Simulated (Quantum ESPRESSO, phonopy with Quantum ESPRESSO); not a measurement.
# Heat capacity at 100 K, zero-point energy and entropy at 350 K of CsCl-type GdAl from moments of its phonon spectrum

## What is wanted

A thermal model or a phase-stability estimate for GdAl needs the lattice heat capacity, the zero-point energy and the entropy. It would be convenient to carry one Debye temperature instead of a whole phonon spectrum. This memo tests how much is lost at 100 K, in the ground state and at 350 K.

The crystal is the cubic CsCl-type structure, taken from a database of computed crystals; it need not be the stable form of GdAl. Molar values are for a mole of atoms, which is half a mole of GdAl.

| quantity | symbol | value | unit | origin |
| --- | --- | --- | --- | --- |
| Debye temperature that reproduces the mean square frequency of the computed spectrum | Θ_2 | 332.0 | K | computed [1] |
| geometric mean frequency of the spectrum | ν~_log | 132.5 | cm⁻¹ | computed [1] |
| temperature for the heat capacity | T | 100 | K | chosen condition |
| temperature for the entropy | T' | 350 | K | chosen condition |
| arithmetic mean frequency of the spectrum | ⟨ν~⟩ | 158.2 | cm⁻¹ | computed [1] |
| highest frequency of the spectrum | ν~_max | 259.2 | cm⁻¹ | computed [1] |

[1] Computed: Quantum ESPRESSO runs, post-processed by phonopy 4.10.0, DFT PBEsol, scalar-relativistic, plane waves, PseudoDojo norm-conserving, 4f in core pseudopotentials.

Constants: R = 8.3145 J/(mol K); k_B = 8.6173×10⁻⁵ eV/K; hc/k_B = 1.4388 K per cm⁻¹.

## The model

Each harmonic mode of frequency ω, with x = ħω/k_BT, contributes

C = k_B x²eˣ/(eˣ − 1)²

The Debye model replaces the true spectrum by g ∝ ω² up to a cut-off ω_D. Averaging over this shape gives ⟨ω²⟩ = (3/5)ω_D² and ⟨ω⟩ = (3/4)ω_D. We choose Θ₂ = ħω_D/k_B so that the mean square frequency is right. This also makes the first quantum correction to the Dulong–Petit value right, so the heat capacity is a real test only well below Θ₂. The Einstein model puts all modes at one frequency with the same mean square, so Θ_E = √(3/5) Θ₂.

For the entropy, start from the free energy of a mode, k_BT ln[2 sinh(x/2)]. Its negative temperature derivative, expanded for small x, is

S/k_B = 1 − ln x + x²/24 − x⁴/960 + …

Averaged over 3 modes an atom, the logarithm brings in the geometric mean frequency ω_log. No spectral shape is assumed, but two moments are needed instead of one.

## Heat capacity at 100 K

The reduced Debye temperature is

x_D = Θ₂/T = 332.0/100 = 3.320

The Debye integral I runs over f(t) = t⁴eᵗ/(eᵗ − 1)² from 0 to x_D. Near t = 0 the integrand goes as t², so it starts from zero.

Integrand t⁴eᵗ/(eᵗ − 1)² at 9 even points from 0 to the upper limit (arithmetic):

| t | integrand | Simpson weight |
| --- | --- | --- |
| 0 | 0 | 1 |
| 0.4150 | 0.1698 | 4 |
| 0.8300 | 0.6507 | 2 |
| 1.245 | 1.364 | 4 |
| 1.660 | 2.201 | 2 |
| 2.075 | 3.044 | 4 |
| 2.490 | 3.789 | 2 |
| 2.905 | 4.364 | 4 |
| 3.320 | 4.728 | 1 |

Simpson's rule with eight intervals of 0.4150 gives

I = (0.4150/3) × [0 + 4 × (0.1698 + 1.364 + 3.044 + 4.364) + 2 × (0.6507 + 2.201 + 3.789) + 4.728] = 7.439

C_D = 9R I/x_D³ = 9 × 8.3145 × 7.439/3.320³ = 15.21 J/(mol K)

For the Einstein model,

x_E = √0.6 × 3.320 = 2.572

With e^x_E = 13.09 and (e^x_E − 1)² = 12.09² = 146.2,

C_E = 3R x_E² e^x_E/(e^x_E − 1)² = 3 × 8.3145 × 2.572² × 13.09/146.2 = 14.77 J/(mol K)

## Zero-point energy

Three modes an atom, each with ħω/2, give (3/2)ħ⟨ω⟩. For the Debye shape this becomes

Z = (9/8) k_BΘ₂ = (9/8) × 8.6173×10⁻⁵ eV/K × 332.0 K × 10³ meV/eV = 32.19 meV

The cut-off in wavenumbers will be useful for judging the shape:

ν̃_D = Θ₂/(hc/k_B) = 332.0/1.4388 = 230.7 cm⁻¹

## Entropy at 350 K

The mean square of x follows from Θ₂, whatever the shape of the spectrum:

⟨x²⟩/24 = 0.6 × (332.0/350)²/24 = 0.02249

S = 3R[1 + ln(k_BT′/ħω_log) + ⟨x²⟩/24]

S = 3 × 8.3145 × [1 + ln(350/(1.4388 × 132.5)) + 0.02249] = 40.66 J/(mol K)

A Debye spectrum has ln ω_log = ln ω_D − 1/3. The Debye temperature with the right geometric mean is therefore

Θ₀ = e^(1/3) × 1.4388 × 132.5 = 266.1 K

## Doubt of the numbers for use

The runs behind the computed values (settings):

| task | program | k mesh | q mesh or supercell | cutoff | occupations | volume an atom (Å³) |
| --- | --- | --- | --- | --- | --- | --- |
| phonons by finite displacements | phonopy with Quantum ESPRESSO | 4×4×4 | 2×2×2 | 44 Ry | mv 0.02 Ry | 22.975 |

Phonon frequencies at this level are commonly good to roughly 5 %. Differentiating the Debye formula gives d ln C_D/d ln Θ₂ = x_D f(x_D)/I − 3 ≈ −0.9, so frequencies 5 % too high would lower the heat capacity by 4 to 5 %. They would raise the zero-point energy by 5 % and lower the entropy by about 1.2 J/(mol K). Such an error moves the simple models and the full sum together.

A real sample also has magnetic entropy. Each Gd ion has spin 7/2 and hence eight spin states; fully disordered moments add (R/2) ln 8, about 9 J/(mol K) for a mole of atoms. Better lattice values would need a larger supercell and frequencies at the thermally expanded volume. A heat-capacity measurement on this phase, from low temperature to 350 K, would give the total entropy, with magnetism, electrons and anharmonicity included.

## How far one parameter carries

| step | symbol | value | unit |
| --- | --- | --- | --- |
| reduced Debye temperature | x_D | 3.320 | – |
| integral of t⁴eᵗ/(eᵗ − 1)² from 0 to the upper limit | I | 7.439 | – |
| Debye heat capacity, a mole of atoms | C_D | 15.21 | J/(mol K) |
| reduced Einstein temperature with the same second moment | x_E | 2.572 | – |
| Einstein heat capacity | C_E | 14.77 | J/(mol K) |
| zero-point energy an atom, Debye shape | Z | 32.19 | meV |
| entropy by the high-temperature series, a mole of atoms | S | 40.66 | J/(mol K) |
| Debye temperature that would give the same high-temperature entropy | Θ_0 | 266.1 | K |
| Debye cut-off that belongs to Θ₂, to hold against the highest and (times ¾) the mean frequency | ν~_D | 230.7 | cm⁻¹ |

| quantity | model | reference value | unit | model less reference |
| --- | --- | --- | --- | --- |
| Debye heat capacity at 100 K, against the sum over the full harmonic spectrum | 15.21 | 16.25 (a) | J/(mol K) | −1.0 (−6.4 %) |
| Einstein heat capacity at 100 K, against the sum over the full harmonic spectrum | 14.77 | 16.25 (a) | J/(mol K) | −1.5 (−9.1 %) |
| zero-point energy an atom, against the sum over the full harmonic spectrum | 32.19 | 29.45 (a) | meV | +2.7 (+9.3 %) |
| entropy at 350 K, against the sum over the full harmonic spectrum | 40.66 | 40.66 (a) | J/(mol K) | 0 (+0.0 %) |

(a) Full calculation, as in [1].

The reference is the harmonic sum over the same computed spectrum from which the moments were taken, so the comparison tests the spectral shape alone. The Debye model with Θ₂ is adequate for a 100 K heat capacity if an error of 6 % is acceptable. Its zero-point energy is 9 % too high.

Both misses come from a spectrum broader than the Debye shape. The exact harmonic zero-point energy depends only on the mean frequency, and ⟨ν̃⟩/ν̃_D = 158.2/230.7 = 0.686, where the Debye shape requires 0.75. This accounts for the whole 9 %. At a fixed mean square, a lower mean implies a wider spread; the highest frequency, 259.2 cm⁻¹, indeed lies above the Debye cut-off.

The same spread raises the heat capacity. The mode formula can be written C/k_B = [(x/2)/sinh(x/2)]², and sinh(u)/u is the product of the factors 1 + u²/(n²π²), with n = 1, 2, 3 and so on. C is thus a product of positive, falling, convex functions of x², and is itself convex. Spreading the modes at fixed ⟨x²⟩ can then only increase C. The Einstein model, with no spread, is the lower bound; Debye comes next, and the full spectrum lies higher still.

The full calculation shows where the extra breadth lies. Gd is nearly six times as heavy as Al, and the spectrum splits into a lower group, mostly motion of Gd, and an upper group, mostly motion of Al, with an empty gap of roughly 90 cm⁻¹ between them. In addition, the lowest transverse acoustic branch falls to about 27 cm⁻¹ at the zone boundary. Such soft modes weigh heavily in a geometric mean and help to bring Θ₀/Θ₂ down to 266.1/332.0 = 0.802, where a Debye spectrum has 1.

The entropy agrees to the printed digits, but its main input, ω_log, already holds most of the answer. The series is also well converged: at 350 K x is at most about 1.1 and ⟨x²⟩ is about 0.54, so ⟨x⁴⟩ is at most about 0.65 and the omitted fourth-order term, 3R⟨x⁴⟩/960, is below about 0.02 J/(mol K). A Debye model using Θ₂ alone would fall short by 3R ln(Θ₂/Θ₀), roughly 5.5 J/(mol K). With Θ₀ instead, the loss is only about 0.2 J/(mol K), from the smaller quadratic term. One parameter therefore works for the entropy if it is the right one, but it does not transfer: the zero-point energy calls for a Debye temperature of about 300 K, and the entropy for one near 266 K.

Wall times in the study that this comes from, which may hold more runs than are used here (Quantum ESPRESSO's pw.x, PBEsol, GdAl, cutoff 44 Ry), on shared hosts:

| run | atoms | k-mesh | supercell | hardware | runs | wall time |
| --- | --- | --- | --- | --- | --- | --- |
| SCF | 2 | 6×6×6 | – | 4 MPI ranks of Arm Neoverse V2 | 1 | 1.9 s |
| cell relaxation | 2 | 8×8×8 | – | 4 MPI ranks of Arm Neoverse V2 | 1 | 15 s |
| SCF | 2 | 8×8×8 | – | 4 MPI ranks of Arm Neoverse V2 | 1 | 3.4 s |
| SCF | 16 in the unit cell | 4×4×4 | 2×2×2 | 1 thread of Arm Neoverse V2 | 2 | 9.1 to 9.2 min each |

[Starting structures of one or more of these runs were taken from the Materials Project.]

[This study's Quantum ESPRESSO runs used version 7.5.]
